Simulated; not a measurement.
# The substitutional impurity Be_Li in LiF (Fm-3m) at charge 0, part 2 of 2

Wanted: the geometry of Be_Li at charge 0 in LiF (Fm-3m), and the states that it brings. We take a cell of 54 host atoms with 1 Li taken out and 1 Be put in.

Plane-wave PAW DFT, PBEsol; relaxation and single points of a defect supercell.

So far: The structure; Geometry, PBEsol.

### Step 3. Levels and charges at this geometry

Level of this step: plane-wave PAW DFT, PBEsol; single point of a neutral defect supercell on the structure relaxed with PBEsol; PAW set soft_1.

Defect states can disperse in a cell of this size, so the energy is taken again at a 2×2×2 shifted mesh, on the relaxed structure. This run also reports how far each state near the gap is spread, and the spin density at the nuclei.

The sampling is now a 2×2×2 shifted mesh.

The input, q0_M1.point/input.yaml:

```yaml
crystal:
  checkpoint: "../q0_M1.relax.run"
  host: checkpoint
basis:
  ecutwfc: 420
  xc_grid: 2
hamiltonian:
  xc: pbesol
  pseudopotentials: { kind: paw, paw: { folder: soft_1 }, xc_functional: pbe }
kpoints:
  mp_grid: { grid: [2, 2, 2], shift: [0.5, 0.5, 0.5] }
magnetization:
  spin_polarized: true
  initial_magnetization: 1
  spin_locking: { lock_magnetization: hard }
scf:
  occupations: { method: fermi_dirac, width: 0.01 }
  max_iter: 100
output:
  forces: true
  eigenvalues: true
  charged_corrections:
    epsilon: 2.09
    static_epsilon: 9.46
    defect_position: [0.666667, 0.666667, 0.333333]
  eigenstates: { localisation: true }
  populations: true
  efg: {}
checkpoint:
  read: "../q0_M1.relax.run"
  write: "../q0_M1.point.run"
  compress: false
  write_wavefunctions: false
  write_every: 100000
```

Launch:

```
$ dft run input.yaml --threads 4 --pin off --max-ram 7536MiB --backend cpu --events-out ev --progress --plain --runs-dir out
```

Numbers of over 12 decimals in the logs are rounded to 6 here.

Output:

```text
[...]
crystal.checkpoint: the structure is that of <dir>, a `relax` run, at its step 11: its result, under pbesol at a charge of 0 e; 54 atoms read, 0 with a starting moment; crystal.structure_sha256 for this input is
[...]
Crystal: 54 atoms, lattice volume = 434.138 Å³
Basis set: ecut = 420 eV, 8441 PW (Γ), exchange–correlation on 120×120×120 points (8 copies of the dense FFT grid, shifted against one another)
Bands: 189, of which v1, the nominal top of the filled ones, is band 135 counted from 1 (134 counted from 0)
Symmetry: 1 space group operations
[...]
k-points: 4 of 8 (time reversal used)
[...]
Stability of the state it starts from, as read at its close in the collinear treatment: not read negative (Ritz values of 1 − χ₀K, real part plus size of imaginary part, from 1.1 to 1.2, by its mixing steps under no symmetry); [...]
Starting moments: Σ|m| = 1 μB on 54 of 54 sites; this step starts from the density that it was given
[...]
iter 1 solved again at ethr=1.32e-6 eV; its pass at ethr=3.10e-3 eV (dr2=3.56e-3 eV) is discarded
[...]
SCF iter   8: F=-27059.704949 eV  HF=-27059.704949 eV  |F-HF|=1.20e-10  |Δ(HF+E_count)|=   1.27e-8  Δρ=1.77e-7 (↑1.77e-7 ↓1.60e-7)  dr2=3.75e-10  dr2_m=3.18e-11  M=1.000 μB ∫|m|=1.017 μB  ethr=3.00e-12  ⟨swp⟩=3.5  Hψ=3105  notcnv=0
SCF 1 converged in 8 iterations: F = -27059.704949 eV  dr2 = 3.75e-10
[...]
SCF converged after 8 iterations
[...]
Magnetization: 1.0000 μB (135.0000 up, 134.0000 down)
Absolute magnetization: 1.0175 μB (∫|ρ↑−ρ↓|, with the PAW one-centre terms)
[...]
Per-site moments (μB) at R_I (Å): [(0.0006419, 0.811396), (0.000145815, 0.825699), (0.000176309, 0.823739), [... 51 left out ...]
Free energy (F): -27059.704949 eV
[...]
Internal energy: -27059.704949 eV  (E = F + TS)
E sigma→0 (E₀):  -27059.704949 eV
Fermi energy:    8.943139 (↑ 9.376221, ↓ 5.407063) eV
[...]
--- Forces (eV/Å), atoms counted from 1 ---
  atom   1  Li     0.00029373     0.00005697    -0.00887456
  atom   2  F      0.00094325     0.00096394     0.00458202
  [... 25 atoms left out ...]
  atom  28  F     -0.00071371    -0.00016748    -0.04252704
  [... 3 atoms left out ...]
  atom  32  F     -0.00704003    -0.05864864     0.00314806
  [... 1 atom left out ...]
  atom  34  F      0.04083100    -0.00816059     0.00028807
  atom  35  Li    -0.01938264     0.00123246     0.01901851
  [... 8 atoms left out ...]
  atom  44  F     -0.05811569    -0.00373751     0.00338355
  [... 1 atom left out ...]
  atom  46  F     -0.00920690     0.03896317     0.00106278
  atom  47  Li     0.00202284    -0.01958117     0.01930463
  [... 2 atoms left out ...]
  atom  50  F     -0.00245637     0.00064911     0.06160571
  atom  51  Be     0.03642358     0.03400709    -0.03933275
  [... 1 atom left out ...]
  atom  53  Li    -0.00977069    -0.00987321    -0.00002385
  [... 1 atom left out ...]
  max |Σ_I F_I| component: 5.80e-6 eV/Å
--- PAW observables at the nuclei: V_zz in 10²¹ V/m², potentials from the cell's mean, atoms counted from 1 ---
  [... 54 lines on atoms farther from the defect left out ...]
  atom  28  F  V_zz =    -2.475457   η = 0.0641   by run symmetry: allowed
            electrostatic potential = -735.386094 V   contact ρ = 3115.702711 e/Å³   contact ρ_s (e/Å³): all electrons +1.288685, valence +1.394949
  [... 6 lines on atoms farther from the defect left out ...]
  atom  32  F  V_zz =    +4.925829   η = 0.1366   by run symmetry: allowed
[...]
atom  34  F  V_zz =    -2.478035   η = 0.0687   by run symmetry: allowed
[...]
atom  35  Li V_zz =    -0.045745   η = 0.2484   by run symmetry: allowed
[...]
atom  44  F  V_zz =    +4.925781   η = 0.1393   by run symmetry: allowed
[...]
atom  46  F  V_zz =    -2.487821   η = 0.0680   by run symmetry: allowed
[...]
atom  47  Li V_zz =    -0.045689   η = 0.2493   by run symmetry: allowed
[...]
atom  50  F  V_zz =    +4.923297   η = 0.1404   by run symmetry: allowed
[...]
atom  51  Be V_zz =    -0.566490   η = 0.0012   by run symmetry: allowed
[...]
atom  53  Li V_zz =    -0.047436   η = 0.2503   by run symmetry: allowed
[...]
--- Band table (eV; the first three rows and the last of 8) ---
[...]
[... further k-points left out ...]
--- Löwdin populations: 54 sites ---
  site symbol       q [e]    m [muB]
     0     Li      2.2195     0.0012
     1      F      7.7181     0.0007
  [... 25 atoms left out ...]
    27      F      7.7283     0.0210
  [... 3 atoms left out ...]
    31      F      7.7137     0.0221
  [... 1 atom left out ...]
    33      F      7.7283     0.0211
    34     Li      2.2549     0.0381
  [... 8 atoms left out ...]
    43      F      7.7137     0.0221
  [... 1 atom left out ...]
    45      F      7.7283     0.0211
    46     Li      2.2551     0.0384
  [... 2 atoms left out ...]
    49      F      7.7138     0.0222
    50     Be      0.6971     0.3962
  [... 1 atom left out ...]
    52     Li      2.2558     0.0392
  [... 1 atom left out ...]
  spilling = 0.006983 (of n_electrons = 269.000000)
```

It took 56 s on 4 threads of Arm Neoverse V1, shared host; peak memory 2 GiB; 3.6 min of CPU time.

Under PBEsol at a 2×2×2 shifted mesh the largest force component on this structure is 0.06 eV/Å.

States next to the filling edge at the first k-point, on the run's own zero (eigenstates.tsv). The participation number counts the atoms that a state is spread over, of 54; bands count from 0.

```tsv
spin	band	energy (eV)	occupation	participation	largest share on	share
down	128	0.955	1.00	15.9	F34	0.15
down	129	0.956	1.00	15.4	F46	0.17
down	130	1.032	1.00	11.6	F28	0.20
down	131	1.035	1.00	16.8	F46	0.12
down	132	1.141	1.00	6.8	F28	0.31
down	133	1.228	1.00	6.3	F46	0.25
down	134	9.581	0.00	13.9	Be51	0.23
down	135	10.744	0.00	33.4	Be51	0.11
down	136	11.344	0.00	45.0	Be51	0.05
down	137	11.605	0.00	33.3	Be51	0.07
down	138	11.639	0.00	46.0	F50	0.04
up	129	0.937	1.00	18.1	F28	0.13
up	130	1.001	1.00	18.7	F28	0.13
up	131	1.008	1.00	12.6	F28	0.18
up	132	1.088	1.00	9.9	F28	0.22
up	133	1.175	1.00	7.4	F46	0.21
up	134	8.217	1.00	4.7	Be51	0.43
up	135	10.447	0.00	44.8	Be51	0.05
up	136	11.148	0.00	35.4	Be51	0.09
up	137	11.345	0.00	23.6	Be51	0.12
up	138	11.539	0.00	41.7	F50	0.05
up	139	11.644	0.00	46.2	F30	0.04
```

Under PBEsol at the first k-point of a 2×2×2 shifted mesh, the highest filled state is spin up, spread over 5 of 54 atoms, and the lowest empty one, 1.36 eV above it, is spin down, spread over 14 of 54 atoms.

Valence electrons by atom (Löwdin), nearest atoms first, with the excess over far atoms of the same element, which can also hold differences between inequivalent host sites (the log counts sites from 0):

```tsv
atom	distance from the centre (Å)	electrons	excess
Be51	0.51	0.697	-
F50	1.90	7.714	-0.008
F32	1.90	7.714	-0.008
F44	1.90	7.714	-0.008
F34	2.27	7.728	0.007
F28	2.28	7.728	0.007
F46	2.28	7.728	0.007
Li53	2.67	2.256	0.035
```

The largest moments in the atoms' spheres: Be51 0.11, F46 0.03, F34 0.03, F28 0.03, F50 0.02, F44 0.02 μB.

Contact couplings A = (2/3) μ0 ge μB gN μN ρs / (2S h), for each element's most abundant magnetic isotope:

```tsv
atom	isotope	distance from the centre (Å)	contact spin density (e/Å³)	A (MHz)
F46	19F	2.28	1.30	808.4
F34	19F	2.27	1.29	805.4
F28	19F	2.28	1.29	803.5
F50	19F	1.90	0.910	567.4
F44	19F	1.90	0.906	564.7
F32	19F	1.90	0.899	560.8
Be51	9Be	0.51	2.00	-185.9
F30	19F	3.46	0.0905	56.4
F52	19F	3.44	0.0788	49.1
F40	19F	3.45	0.0775	48.3
```

From the caveats of place-levels on the PBEsol run of this state at a 2×2×2 shifted mesh, each cut to its opening words:

- charge 0 (1 μB): its alignment with the host at atomic sites is doubtful: the cell is too small to show whether the defect's potential has decayed: take a larger one

### Step 4. What came out

| Quantity | Value |
| --- | --- |
| charge | 0 |
| total moment | 1.00 μB, locked in the input |
| energy gained in the first finished relaxation of this state as set up | 1.26 eV, from the randomly displaced start |
| largest displacement from the ideal sites | 0.52 Å |
| neighbours of Be51 | F 1.62, F 1.62, F 1.62, Li 2.60, Li 2.60, Li 2.60, F 2.60, F 2.60, F 2.61 Å |
| move of Be51 off its site | 0.52 Å |
| highest filled state at the first k-point | spin up, spread over 5 of 54 atoms |
| lowest empty state at the first k-point | 1.36 eV above it, spin down, spread over 14 of 54 atoms |
| largest contact hyperfine coupling | 808 MHz (19F, F46) |

In words: At charge 0 the cell relaxes by 1.26 eV from its start (a figure that depends in part on that start) in its first finished relaxation; after the last one (PBEsol) atoms stand up to 0.52 Å from the ideal sites; at the first k-point the highest filled state is spread over 5 of 54 atoms and the lowest empty one lies 1.36 eV above it. place-levels (PBEsol) holds charge 0 at 1 μB, and puts (+1/0) at 8.01 eV and (0/−1) at 8.15 eV above the valence top, with a gap of 9.06 eV. The energy fell by 1.265 eV from the randomly displaced start; against the sites as typed, Be51 ends farthest off, by 0.52 Å, once the mean shift is taken out. Keep in mind: the images are only 8.5 Å apart; PBEsol makes the gap too small and tends to spread out bound carriers.

[Logs are printed without paths, hosts, clocks, repeated set-up lines and the standing remarks that a program may print on its own settings, such as how far it seeks lower states.]

[Hosts, paths, dates, database ids (printed as entryN), source tags and the programs' standing remarks are cut or masked in the printed files.]

[A defect's name tells the site on which it was built; relaxed atoms can leave that site.]

[For some hosts the program warned that the k-mesh of the response run may be too coarse for force constants and the static dielectric constant; such warnings are not shown here.]
